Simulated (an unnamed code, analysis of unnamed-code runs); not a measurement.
# A hop of Cd in Cd2P3Cl (C2/c), charge −2

How high is the barrier when Cd changes place in Cd2P3Cl (C2/c)? The case: V_Cd hop (3.6 Å), charge −2, in a cell of 48 host atoms with 1 Cd taken out.

Main program and level: unnamed code; plane-wave PAW DFT, PBEsol; nudged elastic band between two relaxed defect structures at fixed charge in a uniform background.

### Step 1. The structure

The cell holds 47 atoms: 15 Cd, 24 P and 8 Cl. Cell: a = 11.698 Å, b = 9.856 Å, c = 11.989 Å, α = 63.9°, β = 60.4°, γ = 67.0°. It derives from Cd2P3Cl (space group C2/c). Nearest the centre at fractional (0.499, 0.499, 0.251): Cd7 at 1.81 Å, Cl44 at 2.67 Å, Cl42 at 2.67 Å, P26 at 2.84 Å, P16 at 2.85 Å, P36 at 3.01 Å, P34 at 3.03 Å, P24 at 3.50 Å. The cell carries charge −2.

The cell's shortest repeat is 9.9 Å.

### Step 2. Relaxation of the start point, charge −2

A barrier is counted from a minimum, so both ends are relaxed first. Small random displacements break the symmetry of the ideal sites, so that the defect can distort if it gains by it. The charge of −2 is set by the electron count, and a uniform background keeps the cell neutral.

qm2.start/input.yaml

```yaml
crystal:
  lattice:
    - [-1.39544628, 8.97121943, 7.37661075]
    - [6.55766983, 0.0, 7.35792969]
    - [7.95311611, 8.97121943, -0.01868106]
  atoms:
    - { symbol: Cd, position: [0.35054848, 0.93914342, 0.30302665] }
    - { symbol: Cd, position: [0.35054848, 0.93914342, 0.80302665] }
    - { symbol: Cd, position: [0.85054848, 0.43914342, 0.30302665] }
    - { symbol: Cd, position: [0.85054848, 0.43914342, 0.80302665] }
    - { symbol: Cd, position: [0.05302665, 0.15728144, 0.10054848] }
    - { symbol: Cd, position: [0.05302665, 0.15728144, 0.60054848] }
    - { symbol: Cd, position: [0.55302665, 0.65728144, 0.10054848] }
    - { symbol: Cd, position: [0.55302665, 0.65728144, 0.60054848] }
    - { symbol: Cd, position: [0.14945152, 0.56085658, 0.19697335] }
    - { symbol: Cd, position: [0.14945152, 0.56085658, 0.69697335] }
    - { symbol: Cd, position: [0.64945152, 0.06085658, 0.19697335] }
    - { symbol: Cd, position: [0.64945152, 0.06085658, 0.69697335] }
    - { symbol: Cd, position: [0.44697335, 0.34271856, 0.89945152] }
    - { symbol: Cd, position: [0.94697335, 0.84271856, 0.39945152] }
    - { symbol: Cd, position: [0.94697335, 0.84271856, 0.89945152] }
    - { symbol: P, position: [0.30222379, 0.73000458, 0.15186586] }
    - { symbol: P, position: [0.30222379, 0.73000458, 0.65186586] }
    - { symbol: P, position: [0.80222379, 0.23000458, 0.15186586] }
    - { symbol: P, position: [0.80222379, 0.23000458, 0.65186586] }
    - { symbol: P, position: [0.40186586, 0.06590578, 0.05222379] }
    - { symbol: P, position: [0.40186586, 0.06590578, 0.55222379] }
    - { symbol: P, position: [0.90186586, 0.56590578, 0.05222379] }
    - { symbol: P, position: [0.90186586, 0.56590578, 0.55222379] }
    - { symbol: P, position: [0.19777621, 0.76999542, 0.34813414] }
    - { symbol: P, position: [0.19777621, 0.76999542, 0.84813414] }
    - { symbol: P, position: [0.69777621, 0.26999542, 0.34813414] }
    - { symbol: P, position: [0.69777621, 0.26999542, 0.84813414] }
    - { symbol: P, position: [0.09813414, 0.43409422, 0.44777621] }
    - { symbol: P, position: [0.09813414, 0.43409422, 0.94777621] }
    - { symbol: P, position: [0.59813414, 0.93409422, 0.44777621] }
    - { symbol: P, position: [0.59813414, 0.93409422, 0.94777621] }
    - { symbol: P, position: [0.276197, 0.973803, 0.026197] }
    - { symbol: P, position: [0.276197, 0.973803, 0.526197] }
    - { symbol: P, position: [0.776197, 0.473803, 0.026197] }
    - { symbol: P, position: [0.776197, 0.473803, 0.526197] }
    - { symbol: P, position: [0.223803, 0.526197, 0.473803] }
    - { symbol: P, position: [0.223803, 0.526197, 0.973803] }
    - { symbol: P, position: [0.723803, 0.026197, 0.473803] }
    - { symbol: P, position: [0.723803, 0.026197, 0.973803] }
    - { symbol: Cl, position: [0.05695395, 0.19304605, 0.30695395] }
    - { symbol: Cl, position: [0.05695395, 0.19304605, 0.80695395] }
    - { symbol: Cl, position: [0.55695395, 0.69304605, 0.30695395] }
    - { symbol: Cl, position: [0.55695395, 0.69304605, 0.80695395] }
    - { symbol: Cl, position: [0.44304605, 0.30695395, 0.19304605] }
    - { symbol: Cl, position: [0.44304605, 0.30695395, 0.69304605] }
    - { symbol: Cl, position: [0.94304605, 0.80695395, 0.19304605] }
    - { symbol: Cl, position: [0.94304605, 0.80695395, 0.69304605] }
total_charge: -2
basis:
  ecutwfc: 420
  xc_grid: 2
hamiltonian:
  xc: pbesol
kpoints:
  mp_grid: { grid: [1, 1, 1] }
scf:
  occupations: { method: fixed }
  max_iter: 80
output:
  forces: true
relax:
  f_tol: 0.015
  max_steps: 70
  random_displacement: { amplitude: 0.03, seed: 8126 }
```

The run is started by

```
$ dft run input.yaml --threads 4 --pin off --max-ram 7536MiB --backend cpu --events-out ev --progress --plain --runs-dir out
```

Numbers of over 12 decimals in the logs are rounded to 6 here.

Output:

```text
[... repeated set-up lines and file paths are left out, and long positions are rounded to six places ...]
The last accepted step is kept in <dir> (removed where the run ends without a failure and the disk answers)
Engine: dft, aarch64-unknown-linux-gnu
Pseudopotentials: kind: paw
Pseudopotential: Cd, paw, valence charge 20, recommended cutoff 420 eV (normal), Cd.paw
Pseudopotential: P, paw, valence charge 5, recommended cutoff 420 eV (normal), P.paw
Pseudopotential: Cl, paw, valence charge 7, recommended cutoff 420 eV (normal), Cl.paw
Functional definition: PBEsol
  exchange = pbesol_x
  correlation = pbesol_c
Crystal: 47 atoms, lattice volume = 1052.162 Å³
Basis set: ecut = 420 eV, 20537 PW (Γ), exchange–correlation on 160×144×162 points (8 copies of the dense FFT grid, shifted against one another)
Bands: 287, of which v1, the nominal top of the filled ones, is band 239 counted from 1 (238 counted from 0)
Symmetry: 1 space group operations
k-points: 1
Non-local potential: Cd, projectors of the file, l = 0: 3, l = 1: 2, l = 2: 2, l = 3: 1
Non-local potential: P, projectors of the file, l = 0: 2, l = 1: 2, l = 2: 2
Non-local potential: Cl, projectors of the file, l = 0: 2, l = 1: 2, l = 2: 2
PAW form: soft (Blöchl's): semilocal exchange-correlation on the pseudo side does not see the compensation charge
PAW frozen core: Cd, regenerated for the run's functional, and the local potential with it (the file was generated under x = pbe(κ = 0.804, μ = 0.219515), c = pbe(β = 0.066725))
PAW frozen core: P, regenerated for the run's functional, and the local potential with it (the file was generated under x = pbe(κ = 0.804, μ = 0.219515), c = pbe(β = 0.066725))
PAW frozen core: Cl, regenerated for the run's functional, and the local potential with it (the file was generated under x = pbe(κ = 0.804, μ = 0.219515), c = pbe(β = 0.066725))
PAW one-centre angular grid: Cd, 590 points (default); XC on 64 Gauss nodes
PAW one-centre angular grid: P, 110 points (default); XC on 64 Gauss nodes
PAW one-centre angular grid: Cl, 110 points (default); XC on 64 Gauss nodes
Initial density: superposition of atomic densities (neutral atoms scaled as one to the charged cell's electrons: chi_scale 0, normalization atom), corrected by the library's trained network
Initial wavefunctions: pseudopotential atomic-orbital guess
Functional: x = pbesol(κ = 0.804, μ = 0.123457), c = pbesol(β = 0.046)
SCF iter   1: F=—  HF=-149009.197409 eV  |F-HF|=—  |Δ(HF+E_count)|=         —  Δρ=2.16e-2  dr2=5.34e0  ethr=1.77e-3  ⟨swp⟩=6.0  Hψ=1007  notcnv=0  defer=46
preconditioner: auto → Resta (q_TF=auto, 2.392 Å⁻¹)  ε∞=5.8  [insulator: Δε(μ)=1.303 eV  Ē_g=9.921 eV  n_scr=244 (ndim 8)  ℏωp=21.7 eV  f_vac=0.044  ε∞_Penn≈5.8]
SCF iter   2: F=—  HF=-149007.542048 eV  |F-HF|=—  |Δ(HF+E_count)|=    1.66e0  Δρ=3.71e-3  dr2=2.87e-1  ethr=1.12e-3  ⟨swp⟩=2.0  Hψ=475  notcnv=0  defer=46
SCF iter   3: F=—  HF=-149007.480998 eV  |F-HF|=—  |Δ(HF+E_count)|=   6.10e-2  Δρ=1.92e-3  dr2=5.95e-2  ethr=6.01e-5  ⟨swp⟩=3.0  Hψ=402  notcnv=0  defer=46
SCF iter   4: F=—  HF=-149007.473422 eV  |F-HF|=—  |Δ(HF+E_count)|=   7.58e-3  Δρ=4.94e-4  dr2=4.19e-3  ethr=1.25e-5  ⟨swp⟩=3.0  Hψ=567  notcnv=0  defer=46
SCF iter   5: F=—  HF=-149007.475128 eV  |F-HF|=—  |Δ(HF+E_count)|=   1.71e-3  Δρ=1.70e-4  dr2=4.72e-4  ethr=8.76e-7  ⟨swp⟩=2.0  Hψ=551  notcnv=0  defer=46
SCF iter   6: F=—  HF=-149007.475438 eV  |F-HF|=—  |Δ(HF+E_count)|=   3.10e-4  Δρ=5.09e-5  dr2=5.17e-5  ethr=9.88e-8  ⟨swp⟩=3.0  Hψ=418  notcnv=0  defer=46
SCF iter   7: F=—  HF=-149007.475480 eV  |F-HF|=—  |Δ(HF+E_count)|=   4.16e-5  Δρ=1.97e-5  dr2=7.80e-6  ethr=1.08e-8  ⟨swp⟩=4.0  Hψ=614  notcnv=0  defer=46
SCF iter   8: F=-149007.475484 eV  HF=-149007.475483 eV  |F-HF|=8.33e-8  |Δ(HF+E_count)|=   3.68e-6  Δρ=8.45e-6  dr2=1.14e-6  ethr=1.18e-9  ⟨swp⟩=5.0  Hψ=862  notcnv=0
SCF 1 converged in 8 iterations: F = -149007.475484 eV  dr2 = 1.14e-6
  greatest PAW one-centre occupation: 1.000 electrons in one spin orbital (limit 2), on the Cd atom at site 1 (counted from 0), in its partial waves of l = 0
relax step   1: F+E_penalty+E_count = -149007.47548356 eV  Δ(F+E_penalty+E_count) = +0.000e0 eV  max|allowed force component| = 7.154e-1 eV/Å  Δτ_max = 0.0000 Å  (8 SCF iters, dr2 threshold 5.63e-6 eV, accepted)
[... the SCF cycles and remarks between the steps are left out from here to the last step ...]
relax step   2: F+E_penalty+E_count = -149008.02004573 eV  Δ(F+E_penalty+E_count) = -5.446e-1 eV  max|allowed force component| = 3.795e-1 eV/Å  Δτ_max = 0.1949 Å  (6 SCF iters, dr2 threshold 3.20e-5 eV, accepted)
relax step   3: F+E_penalty+E_count = -149008.10929079 eV  Δ(F+E_penalty+E_count) = -8.925e-2 eV  max|allowed force component| = 1.605e-1 eV/Å  Δτ_max = 0.1126 Å  (6 SCF iters, dr2 threshold 9.00e-6 eV, accepted)
relax step   4: F+E_penalty+E_count = -149008.12651080 eV  Δ(F+E_penalty+E_count) = -1.722e-2 eV  max|allowed force component| = 8.876e-2 eV/Å  Δτ_max = 0.1734 Å  (6 SCF iters, dr2 threshold 4.61e-6 eV, accepted)
relax step   5: F+E_penalty+E_count = -149008.13572946 eV  Δ(F+E_penalty+E_count) = -9.219e-3 eV  max|allowed force component| = 2.630e-2 eV/Å  Δτ_max = 0.0769 Å  (6 SCF iters, dr2 threshold 1.41e-6 eV, accepted)
relax step   6: F+E_penalty+E_count = -149008.13732128 eV  Δ(F+E_penalty+E_count) = -1.592e-3 eV  max|allowed force component| = 1.398e-2 eV/Å  Δτ_max = 0.0217 Å  (6 SCF iters, accepted)
SCF iter   1: F=—  HF=-149008.137184 eV  |F-HF|=—  |Δ(HF+E_count)|=         —  Δρ=3.69e-4  dr2=1.22e-3  ethr=3.69e-6  ⟨swp⟩=5.0  Hψ=518  notcnv=0  defer=46
SCF iter   2: F=—  HF=-149008.136682 eV  |F-HF|=—  |Δ(HF+E_count)|=   5.02e-4  Δρ=1.82e-4  dr2=2.22e-4  ethr=2.54e-7  ⟨swp⟩=2.0  Hψ=488  notcnv=0  defer=46
SCF iter   3: F=—  HF=-149008.136669 eV  |F-HF|=—  |Δ(HF+E_count)|=   1.31e-5  Δρ=3.27e-5  dr2=8.49e-6  ethr=4.64e-8  ⟨swp⟩=3.0  Hψ=426  notcnv=0  defer=46
SCF iter   4: F=—  HF=-149008.137875 eV  |F-HF|=—  |Δ(HF+E_count)|=   1.21e-3  Δρ=6.41e-6  dr2=4.80e-7  ethr=1.78e-9  ⟨swp⟩=2.0  Hψ=417  notcnv=0  defer=46
SCF iter   5: F=-149008.137875 eV  HF=-149008.137875 eV  |F-HF|=1.83e-8  |Δ(HF+E_count)|=   2.60e-8  Δρ=2.91e-6  dr2=9.34e-8  ethr=2.09e-11  ⟨swp⟩=5.0  Hψ=907  notcnv=0
SCF 7 converged in 5 iterations: F = -149008.137875 eV  dr2 = 9.34e-8
relax step   7: F+E_penalty+E_count = -149008.13787491 eV  Δ(F+E_penalty+E_count) = -5.536e-4 eV  max|allowed force component| = 6.488e-3 eV/Å  Δτ_max = 0.0136 Å  (5 SCF iters, accepted)
SCF converged after 5 iterations
Free energy (F): -149008.137875 eV
Harris-Foulkes:  -149008.137875 eV  (|F-HF|=1.83e-8)
Internal energy: -149008.137875 eV  (E = F + TS)
E sigma→0 (E₀):  -149008.137875 eV
Fermi energy:    7.334268 eV
--- Per-component energies (eV) ---
  E_band       = -7597.956012
  E_kinetic    = 10566.382297
  E_local      = -65329.440528  (includes V_loc(G=0)·N_el)
  E_nonlocal   = 1595.567006
  E_hartree    = 29789.221776
  E_xc         = -4959.012360
  E_vxc        = -5762.944891  (∫ρ·V_xc dr)
  E_paw        = -78635.314085  (= ΣΔE_a)
  E_vpaw       = -8245.960438  (= ΣTr[D̂ρ^β])
  E_aug_tail   = 0.001003  (compensation charges beyond the density's cutoff)
  E_ewald      = -42042.406141
  E_core_change = 6.863158  (= ΣΔE_core)
  E_smearing   = -0.000000  (= −TS)
  E_closure    = -0.000000  (closes the sum)
  E_deformation_potential = -25.942463  (in the stress; not in F)
  Σ components = -149008.137875   (vs F -149008.137875, Δ=0.00e0)
--- Forces (eV/Å), atoms counted from 1 ---
  atom   1  Cd    -0.00060812    -0.00010283     0.00074629
  atom   2  Cd    -0.00237202     0.00058422    -0.00239346
  [... 4 atoms left out ...]
  atom   7  Cd     0.00103429     0.00270946    -0.00347286
  [... 3 atoms left out ...]
  atom  11  Cd    -0.00569179     0.00018911     0.00075493
  [... 4 atoms left out ...]
  atom  16  P      0.00031016    -0.00388124    -0.00023964
  [... 1 atom left out ...]
  atom  18  P      0.00404366    -0.00009033    -0.00135096
  [... 5 atoms left out ...]
  atom  24  P      0.00176655     0.00105918     0.00060545
  [... 1 atom left out ...]
  atom  26  P     -0.00433623    -0.00177996     0.00163289
  [... 7 atoms left out ...]
  atom  34  P     -0.00184334     0.00128840    -0.00341055
  [... 1 atom left out ...]
  atom  36  P     -0.00181020     0.00122746     0.00191455
  [... 5 atoms left out ...]
  atom  42  Cl    -0.00166778    -0.00135692    -0.00063418
  [... 1 atom left out ...]
  atom  44  Cl    -0.00288823    -0.00065656     0.00344165
  [... 3 atoms left out ...]
  max |Σ_I F_I| component: 5.15e-5 eV/Å
--- Relaxed structure (7 steps of the walk, 7 accepted, 0 SCFs on fresh bases) ---
  F+E_penalty+E_count = -149008.13787491 eV   max|allowed force component| = 6.488e-3 eV/Å
  atoms:
    - { symbol: Cd, position: [0.339835, 0.938563, 0.307883] }
    - { symbol: Cd, position: [0.350026, 0.951844, 0.792082] }
    [... 4 atoms left out ...]
    - { symbol: Cd, position: [0.546311, 0.645197, 0.111904] }
    [... 3 atoms left out ...]
    - { symbol: Cd, position: [0.642479, 0.074241, 0.197397] }
    [... 4 atoms left out ...]
    - { symbol: P, position: [0.297370, 0.729723, 0.154099] }
    [... 1 atom left out ...]
    - { symbol: P, position: [0.801878, 0.230962, 0.155514] }
    [... 5 atoms left out ...]
    - { symbol: P, position: [0.193450, 0.763528, 0.353806] }
    [... 1 atom left out ...]
    - { symbol: P, position: [0.686292, 0.276563, 0.349892] }
    [... 7 atoms left out ...]
    - { symbol: P, position: [0.774948, 0.473602, 0.026921] }
    [... 1 atom left out ...]
    - { symbol: P, position: [0.245366, 0.515215, 0.465082] }
    [... 5 atoms left out ...]
    - { symbol: Cl, position: [0.554918, 0.698926, 0.305708] }
    [... 1 atom left out ...]
    - { symbol: Cl, position: [0.448540, 0.314785, 0.167135] }
    [... 3 atoms left out ...]
```

It took 42 s on 4 threads of Arm Neoverse V1, shared host; peak memory 1.2 GiB.

Relaxation path:

```tsv
step	energy less that of the first step (eV)	largest force component (eV/Å)
1	0.0000	0.7154
2	-0.5446	0.3795
3	-0.6338	0.1605
4	-0.6510	0.0888
5	-0.6602	0.0263
6	-0.6618	0.0140
7	-0.6624	0.0065
```

The atoms that moved most (Å, from the sites as typed, ahead of the random displacement, the mean shift of all atoms taken out):

```tsv
atom	dx	dy	dz	length
Cl44	-0.159	-0.181	0.102	0.262
P36	-0.168	0.118	0.082	0.221
P21	0.105	-0.164	0.104	0.221
Cd13	0.112	0.161	-0.025	0.198
Cl45	0.086	0.118	-0.042	0.151
Cl40	-0.066	0.002	0.133	0.148
P30	0.119	-0.076	0.036	0.145
Cd7	0.024	0.044	-0.135	0.144
```

Neighbours of Cd7 at the end:

```tsv
atom	distance (Å)
P34	2.517
P16	2.539
Cl42	2.654
P31	2.699
Cl43	3.488
Cl44	3.553
P20	3.642
P22	3.667
P32	3.706
```

This step gave:

* free energy: -149008.1379 eV
* largest move from the ideal geometry of this structure, a common shift of the far atoms taken out: 0.2619 Å

The relaxation gained 0.662 eV and ended with a largest force component of 0.0065 eV/Å.

### Step 3. Relaxation of the end point, charge −2

The end point is relaxed in the same cell and settings, so that the two energies compare.

qm2.end/input.yaml

```yaml
crystal:
  lattice:
    - [-1.39544628, 8.97121943, 7.37661075]
    - [6.55766983, 0.0, 7.35792969]
    - [7.95311611, 8.97121943, -0.01868106]
  atoms:
    - { symbol: Cd, position: [0.35054848, 0.93914342, 0.30302665] }
    - { symbol: Cd, position: [0.35054848, 0.93914342, 0.80302665] }
    - { symbol: Cd, position: [0.85054848, 0.43914342, 0.30302665] }
[... 3 atom lines left out ...]
    - { symbol: Cd, position: [0.4458, 0.340963, 0.402348] }
[... 3 atom lines left out ...]
    - { symbol: Cd, position: [0.64945152, 0.06085658, 0.19697335] }
[... 4 atom lines left out ...]
    - { symbol: P, position: [0.30222379, 0.73000458, 0.15186586] }
[... 1 atom line left out ...]
    - { symbol: P, position: [0.80222379, 0.23000458, 0.15186586] }
[... 5 atom lines left out ...]
    - { symbol: P, position: [0.19777621, 0.76999542, 0.34813414] }
[... 1 atom line left out ...]
    - { symbol: P, position: [0.69777621, 0.26999542, 0.34813414] }
[... 7 atom lines left out ...]
    - { symbol: P, position: [0.776197, 0.473803, 0.026197] }
[... 1 atom line left out ...]
    - { symbol: P, position: [0.223803, 0.526197, 0.473803] }
[... 5 atom lines left out ...]
    - { symbol: Cl, position: [0.55695395, 0.69304605, 0.30695395] }
[... 1 atom line left out ...]
    - { symbol: Cl, position: [0.44304605, 0.30695395, 0.19304605] }
[... 2 atom lines left out ...]
    - { symbol: Cl, position: [0.94304605, 0.80695395, 0.69304605] }
total_charge: -2
basis:
  ecutwfc: 420
  xc_grid: 2
hamiltonian:
  xc: pbesol
kpoints:
  mp_grid: { grid: [1, 1, 1] }
scf:
  occupations: { method: fixed }
  max_iter: 80
output:
  forces: true
relax:
  f_tol: 0.015
  max_steps: 70
  random_displacement: { amplitude: 0.03, seed: 8126 }
```

Output:

```text
[...]
Crystal: 47 atoms, lattice volume = 1052.162 Å³
Basis set: ecut = 420 eV, 20537 PW (Γ), exchange–correlation on 160×144×162 points (8 copies of the dense FFT grid, shifted against one another)
Bands: 287, of which v1, the nominal top of the filled ones, is band 239 counted from 1 (238 counted from 0)
Symmetry: 1 space group operations
k-points: 1
[...]
SCF iter   1: F=—  HF=-149009.190660 eV  |F-HF|=—  |Δ(HF+E_count)|=         —  Δρ=2.16e-2  dr2=5.43e0  ethr=1.77e-3  ⟨swp⟩=6.0  Hψ=1007  notcnv=0  defer=46
[...]
SCF iter   8: F=-149007.450305 eV  HF=-149007.450305 eV  |F-HF|=1.29e-7  |Δ(HF+E_count)|=   4.13e-6  Δρ=1.14e-5  dr2=1.85e-6  ethr=1.18e-9  ⟨swp⟩=5.0  Hψ=974  notcnv=0
SCF 1 converged in 8 iterations: F = -149007.450305 eV  dr2 = 1.85e-6
[...]
F+E_penalty+E_count = -149008.13812775 eV   max|allowed force component| = 5.219e-3 eV/Å
  atoms:
    - { symbol: Cd, position: [0.356708, 0.925083, 0.302763] }
    - { symbol: Cd, position: [0.352350, 0.940987, 0.800101] }
    [... 4 atoms left out ...]
    - { symbol: Cd, position: [0.453646, 0.354490, 0.387591] }
    [... 3 atoms left out ...]
    - { symbol: Cd, position: [0.659811, 0.061060, 0.191799] }
    [... 4 atoms left out ...]
    - { symbol: P, position: [0.313117, 0.722596, 0.150046] }
    [... 1 atom left out ...]
    - { symbol: P, position: [0.806359, 0.235730, 0.146006] }
    [... 5 atoms left out ...]
    - { symbol: P, position: [0.197615, 0.768346, 0.344303] }
    [... 1 atom left out ...]
    - { symbol: P, position: [0.702557, 0.269383, 0.345795] }
    [... 7 atoms left out ...]
    - { symbol: P, position: [0.754209, 0.484083, 0.034969] }
    [... 1 atom left out ...]
    - { symbol: P, position: [0.224751, 0.525720, 0.472836] }
    [... 5 atoms left out ...]
    - { symbol: Cl, position: [0.550195, 0.683793, 0.333407] }
    [... 1 atom left out ...]
    - { symbol: Cl, position: [0.445054, 0.300814, 0.193850] }
    [... 3 atoms left out ...]
[key lines of the parts left out:]
SCF converged after 6 iterations
Free energy (F): -149008.138128 eV
Fermi energy:    7.335259 eV
```

Elapsed: 49 s, on 4 threads; peak memory 1.2 GiB.

The steps of the relaxation:

```tsv
step	energy less that of the first step (eV)	largest force component (eV/Å)
1	0.0000	0.7462
2	-0.5620	0.2450
3	-0.6591	0.1444
4	-0.6690	0.1112
5	-0.6853	0.0229
6	-0.6868	0.0140
7	-0.6875	0.0078
8	-0.6878	0.0052
```

The atoms that moved most (Å, from the sites as typed, ahead of the random displacement, the mean shift of all atoms taken out):

```tsv
atom	dx	dy	dz	length
Cl42	0.162	0.179	-0.115	0.268
P34	0.171	-0.116	-0.083	0.223
P31	-0.105	0.167	-0.103	0.223
Cd8	-0.120	-0.169	0.025	0.208
Cd7	-0.036	-0.060	0.161	0.176
Cl43	-0.091	-0.118	0.051	0.157
Cl46	0.067	-0.003	-0.135	0.151
P20	-0.119	0.079	-0.039	0.148
```

Neighbours of Cd7 at the end:

```tsv
atom	distance (Å)
P36	2.518
P26	2.540
Cl44	2.653
P21	2.702
Cl45	3.491
Cl42	3.538
P30	3.644
P28	3.670
P38	3.707
```

Read from the output:

* free energy: -149008.1381 eV
* largest move from the ideal geometry of this structure, a common shift of the far atoms taken out: 0.2675 Å

The relaxation gained 0.688 eV and ended with a largest force component of 0.0052 eV/Å. The end lies within 1 meV of the start.

(Part 1 of 3 ends here.)

[Logs are printed without paths, hosts, clocks, repeated set-up lines and the standing remarks that a program may print on its own settings, such as how far it seeks lower states.]

[Hosts, paths, dates, database ids (printed as entryN), source tags and the programs' standing remarks are cut or masked in the printed files.]
